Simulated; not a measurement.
# The substitutional impurity Sb_N in GaN (F-43m) at charge +1, part 2 of 2

Aim: the structure, spin and electronic states of Sb_N in GaN (F-43m) with charge +1. The model is a cell of 54 host atoms with 1 N taken out and 1 Sb put in.

Plane-wave PAW DFT, r2SCAN; relaxation and single points of a defect supercell at fixed charge in a uniform background.

So far: Starting point; Relaxation, r2SCAN.

### Step 3. Single point

Level of this step: plane-wave PAW DFT, r2SCAN; single point of a charged defect supercell on the structure relaxed with r2SCAN; PAW set soft_1.

This run also reports how far each state near the gap is spread, and the spin density at the nuclei.

File qp1_M1.point/input.yaml:

```yaml
crystal:
  checkpoint: "../qp1_M1.relax.run"
  host: checkpoint
total_charge: 1
basis:
  ecutwfc: 500
  xc_grid: 2
hamiltonian:
  xc: r2scan
  pseudopotentials: { kind: paw, paw: { folder: soft_1 } }
kpoints:
  mp_grid: { grid: [2, 2, 2], shift: [0.5, 0.5, 0.5] }
magnetization:
  spin_polarized: true
  initial_magnetization: 1
  spin_locking: { lock_magnetization: hard }
scf:
  occupations: { method: fixed }
  max_iter: 60
output:
  forces: true
  eigenvalues: true
  charged_corrections:
    epsilon: 6.0
    static_epsilon: 10.56
    defect_position: [0.416667, 0.416667, 0.416667]
  eigenstates: { localisation: true }
  populations: true
  efg: {}
checkpoint:
  read: "../qp1_M1.relax.run"
  write: "../qp1_M1.point.run"
  compress: false
  write_wavefunctions: false
  write_every: 100000
```

The run is started by

```bash
$ dft run input.yaml --threads 4 --pin off --max-ram 15073MiB --backend cpu --events-out ev --progress --plain --runs-dir out
```

Numbers of over 12 decimals in the logs are rounded to 6 here.

The log of the run:

```text
[...]
crystal.checkpoint: the structure is that of <dir>, a `relax` run, at its step 17: its result, under r2scan at a charge of 1 e; 54 atoms read, 0 with a starting moment; crystal.structure_sha256 for this input is
Sb: output.efg is read without spin–orbit coupling, which moves field gradients at and beside such atoms by some per cent and up to a factor of two; PAW files take it under magnetization.noncollinear and magnetization.spin_orbit
[...]
Crystal: 54 atoms, lattice volume = 614.353 Å³
Basis set: ecut = 500 eV, 15593 PW (Γ), exchange–correlation on 144×144×144 points (8 copies of the dense FFT grid, shifted against one another)
Bands: 302, of which v1, the nominal top of the filled ones, is band 248 counted from 1 (247 counted from 0)
Symmetry: 1 space group operations
[...]
k-points: 4 of 8 (time reversal used)
[...]
Stability of the state it starts from, as read at its close in the collinear treatment: not read, because the mixer in use, unlike msr1, does not test its closes by its own steps (another_mixer); its run was given moments
Starting moments: Σ|m| = 1 μB on 54 of 54 sites; this step starts from the density that it was given
[...]
SCF iter   1: F=—  HF=-118880.044302 eV  |F-HF|=—  |Δ(HF+E_count)|=         —  Δρ=1.10e-6 (↑1.10e-6 ↓1.09e-6)  dr2=2.52e-8  dr2_τ=1.13e-10  dr2_m=4.55e-11  M=1.000 μB ∫|m|=1.149 μB  β_m=1.20  ethr=1.61e-11  ⟨swp⟩=3.5  Hψ=5971  notcnv=0
[...]
SCF iter   2: F=-118880.044302 eV  HF=-118880.044302 eV  |F-HF|=4.25e-9  |Δ(HF+E_count)|=   4.71e-9  Δρ=8.49e-7 (↑8.47e-7 ↓8.49e-7)  dr2=1.55e-8  dr2_τ=6.48e-11  dr2_m=1.53e-11  M=1.000 μB ∫|m|=1.149 μB  ethr=5.09e-12  ⟨swp⟩=3.0  Hψ=4436  notcnv=0
SCF 1 converged in 2 iterations: F = -118880.044302 eV  dr2 = 1.55e-8
[...]
this state was not tested for a lower state beside it, because the mixer in use, unlike msr1, does not test its closes by its own steps (another_mixer; see scf.mixing.algorithm and scf.lower_state_search)
SCF converged after 2 iterations
Magnetization: 1.0000 μB (248.0000 up, 247.0000 down)
Absolute magnetization: 1.1516 μB (∫|ρ↑−ρ↓|, with the PAW one-centre terms)
[...]
Per-site moments (μB) at R_I (Å): [(-1.1039744838704283e-5, 0.802521), (0.000320691, 0.801107), (0.00234435, 0.784623), [... 51 left out ...]
Free energy (F): -118880.044302 eV
[...]
Internal energy: -118880.044302 eV  (E = F + TS)
E sigma→0 (E₀):  -118880.044302 eV
Fermi energy:    11.016956 (↑ 10.711313, ↓ 11.016956) eV
[...]
--- Forces (eV/Å), atoms counted from 1 ---
  atom   1  Ga     0.00075120    -0.00020565    -0.00000282
  atom   2  N      0.00010944     0.00019687    -0.00137396
  [... 9 atoms left out ...]
  atom  12  N      0.00074260     0.00052183    -0.00184106
  [... 11 atoms left out ...]
  atom  24  N     -0.00103110     0.00463731    -0.00424651
  [... 2 atoms left out ...]
  atom  27  Ga     0.00228999    -0.00227117     0.00727124
  atom  28  Sb    -0.00692962     0.00031448    -0.00885387
  atom  29  Ga     0.00051152    -0.00304184    -0.00107886
  [... 2 atoms left out ...]
  atom  32  N      0.00120314     0.00185187    -0.00219152
  atom  33  Ga    -0.00398770    -0.00961143     0.00731494
  [... 6 atoms left out ...]
  atom  40  N      0.00134774    -0.00043109     0.00056440
  [... 3 atoms left out ...]
  atom  44  N      0.00095410     0.00278062    -0.00233039
  atom  45  Ga    -0.00464881    -0.00768810     0.00585108
  [... 9 atoms left out ...]
  max |Σ_I F_I| component: 2.55e-3 eV/Å
--- PAW observables at the nuclei: V_zz in 10²¹ V/m², potentials from the cell's mean, atoms counted from 1 ---
  [... 22 lines on atoms farther from the defect left out ...]
  atom  12  N  V_zz =    +1.377663   η = 0.0848   by run symmetry: allowed
            electrostatic potential = -518.290758 V   contact ρ = 1412.753130 e/Å³   contact ρ_s (e/Å³): all electrons +0.182174, valence +0.298958
  [... 22 lines on atoms farther from the defect left out ...]
  atom  24  N  V_zz =    +1.691913   η = 0.4811   by run symmetry: allowed
[...]
atom  27  Ga V_zz =    +2.101739   η = 0.1299   by run symmetry: allowed
[...]
atom  28  Sb V_zz =   +27.321027   η = 0.9411   by run symmetry: allowed
[...]
atom  29  Ga V_zz =    +7.287037   η = 0.2955   by run symmetry: allowed
[...]
atom  32  N  V_zz =    +1.703421   η = 0.5806   by run symmetry: allowed
[...]
atom  33  Ga V_zz =    +4.756449   η = 0.3348   by run symmetry: allowed
[...]
atom  40  N  V_zz =    +1.765563   η = 0.5957   by run symmetry: allowed
[...]
atom  44  N  V_zz =    +1.379487   η = 0.0584   by run symmetry: allowed
[...]
atom  45  Ga V_zz =    +6.822915   η = 0.3318   by run symmetry: allowed
[...]
--- Charged-cell corrections in eV (Makov–Payne, q = +1.000 e, ε = 6.000 of the electrons, 10.560 with the ions) ---
[...]
E_corr1          = +0.407697  (monopole, q²α_M/2εL)
  F Makov-Payne    = n/a  (the rows are of the electrons' constant alone; dft place-levels tells what screens the charge)
[...]
--- Band table (eV; the first three rows and the last of 8) ---
[...]
[... further k-points left out ...]
--- Löwdin populations: 54 sites ---
  site symbol       q [e]    m [muB]
     0     Ga     12.1471     0.0000
     1      N      5.7966     0.0007
  [... 9 atoms left out ...]
    11      N      5.7777     0.0995
  [... 11 atoms left out ...]
    23      N      5.7842     0.0717
  [... 2 atoms left out ...]
    26     Ga     12.3970    -0.0112
    27     Sb     14.6309     0.3912
    28     Ga     12.3634     0.0351
  [... 2 atoms left out ...]
    31      N      5.7855     0.0663
    32     Ga     12.3800     0.0121
  [... 6 atoms left out ...]
    39      N      5.7859     0.0645
  [... 3 atoms left out ...]
    43      N      5.7779     0.0986
    44     Ga     12.3665     0.0309
  [... 9 atoms left out ...]
  spilling = 0.001678 (of n_electrons = 495.000000)
```

Elapsed: 2.2 min, on 4 threads of Arm Neoverse V1, shared host; peak memory 4.9 GiB.

States next to the filling edge at the first k-point, on the run's own zero (eigenstates.tsv). The participation number counts the atoms that a state is spread over, of 54; bands count from 0.

```
spin  band  energy (eV)  occupation  participation  largest share on  share
down   241        9.292        1.00           32.1               N54   0.06
down   242        9.296        1.00           32.0               N54   0.06
down   243        9.703        1.00           27.2               N48   0.06
down   244        9.709        1.00           27.2               N14   0.06
down   245       10.479        1.00            7.7              Sb28   0.29
down   246       11.017        1.00            7.8              Sb28   0.28
down   247       11.140        0.00            7.5              Sb28   0.29
down   248       12.704        0.00           51.5                N2   0.03
down   249       14.048        0.00           34.7              Ga27   0.10
down   250       14.165        0.00           28.5              Ga29   0.09
down   251       14.184        0.00           28.4              Ga33   0.11
  up   242        9.265        1.00           31.9               N18   0.06
  up   243        9.684        1.00           26.8               N14   0.06
  up   244        9.685        1.00           26.9               N48   0.06
  up   245       10.383        1.00            7.8              Sb28   0.29
  up   246       10.623        1.00            8.4              Sb28   0.27
  up   247       10.711        1.00            8.2              Sb28   0.27
  up   248       12.682        0.00           51.4                N2   0.03
  up   249       14.037        0.00           34.8              Ga27   0.10
  up   250       14.130        0.00           27.9              Ga29   0.09
  up   251       14.159        0.00           27.6              Ga33   0.12
  up   252       14.505        0.00           44.7              Ga27   0.06
```

Löwdin populations of the atoms near the centre, and their excess over far atoms of the same element, which can also hold differences between inequivalent host sites (the log counts sites from 0):

```
atom  distance from the centre (Å)  electrons  excess
Sb28                          0.01     14.631       -
Ga27                          2.34     12.397   0.241
Ga45                          2.36     12.367   0.211
Ga33                          2.36     12.380   0.224
Ga29                          2.36     12.363   0.208
 N44                          3.23      5.778  -0.019
 N12                          3.23      5.778  -0.020
 N24                          3.24      5.784  -0.013
```

The largest moments in the atoms' spheres: Sb28 0.13, N12 0.08, N44 0.08, N24 0.06, N32 0.05, N40 0.05 μB.

Isotropic hyperfine couplings from the contact spin densities (Fermi contact term with core polarisation, no dipolar part), the largest:

```
atom  isotope  distance from the centre (Å)  contact spin density (e/Å³)  A (MHz)
Ga29     69Ga                          2.36                       -0.429    -68.4
Ga45     69Ga                          2.36                       -0.420    -67.0
Ga33     69Ga                          2.36                       -0.405    -64.5
Ga27     69Ga                          2.34                       -0.335    -53.4
 Ga7     69Ga                          4.90                       -0.323    -51.5
Ga19     69Ga                          4.90                       -0.261    -41.5
 Ga3     69Ga                          4.90                       -0.241    -38.5
Ga49     69Ga                          3.74                       -0.118    -18.8
Ga17     69Ga                          3.75                       -0.116    -18.5
Ga41     69Ga                          3.75                       -0.109    -17.4
```

From the caveats of place-levels on the r2SCAN run of this state at a 2×2×2 shifted mesh, each cut to its opening words:

- charge +1 (1 μB): it parts from the run at its places by a charge that spreads by about 1.4 Å along one vector (1.3 Å or more is wide), by its potential at epsilon 6, taken for [...]
- charge +1 (1 μB): its alignment with the host at atomic sites is doubtful: the mean over the far sites moves by -0.0525 eV from their farther parts to their nearer, more than [...]
- charge +1 (1 μB): filled levels lie above empty ones at the fixed electron count
- charge +1 (1 μB): flagged: stability check not made

### Step 4. Summary of results

```json
{
 "charge": "+1",
 "total moment": "1.00 μB, locked in the input",
 "energy gained in the first finished relaxation of this state as set up": "14.82 eV, from the randomly displaced start",
 "largest displacement from the ideal sites": "0.42 Å",
 "neighbours of Sb28": "Ga 2.34, Ga 2.35, Ga 2.37, Ga 2.37, N 3.23, N 3.23, N 3.24, N 3.25, N 3.25, N 3.25, N 3.25, N 3.26, N 3.26, N 3.27 Å",
 "correction by place-levels, image charge and alignment (r2SCAN)": "0.66 eV",
 "move of Sb28 off its site": "0.01 Å",
 "states at the filling edge": "highest filled above lowest empty",
 "largest moment in an atom's sphere": "0.13 μB on Sb28"
}
```

At charge +1 the cell relaxes by 14.82 eV from its start (a figure that depends in part on that start) in its first finished relaxation; after the last one (r2SCAN) atoms stand up to 0.42 Å from the ideal sites. place-levels (r2SCAN) holds charge +1 at 1 μB, and puts (+1/0) at 0.81 eV above the valence top, with a gap of 2.17 eV. The energy fell by 14.825 eV from the randomly displaced start; against the sites as typed, Ga29 ends farthest off, by 0.42 Å, once the mean shift is taken out. Against a neutral run at the same places, place-levels reads the difference in charge as wide (1.37 Å where it is widest against the cell, wide from 1.35 Å); the carrier so read can be that of either run. Under r2SCAN at a 2×2×2 shifted mesh, the highest filled level lies above the lowest empty one, over k-points or spin channels, which fixed occupations don't describe. Keep in mind: r2SCAN makes the gap too small and tends to spread out bound carriers; spin–orbit coupling, which can matter with heavy atoms, is left out.

[Logs are printed without paths, hosts, clocks, repeated set-up lines and the standing remarks that a program may print on its own settings, such as how far it seeks lower states.]

[Hosts, paths, dates, database ids (printed as entryN), source tags and the programs' standing remarks are cut or masked in the printed files.]

[A defect's name tells the site on which it was built; relaxed atoms can leave that site.]

[For some hosts the program warned that the k-mesh of the response run may be too coarse for force constants and the static dielectric constant; such warnings are not shown here.]
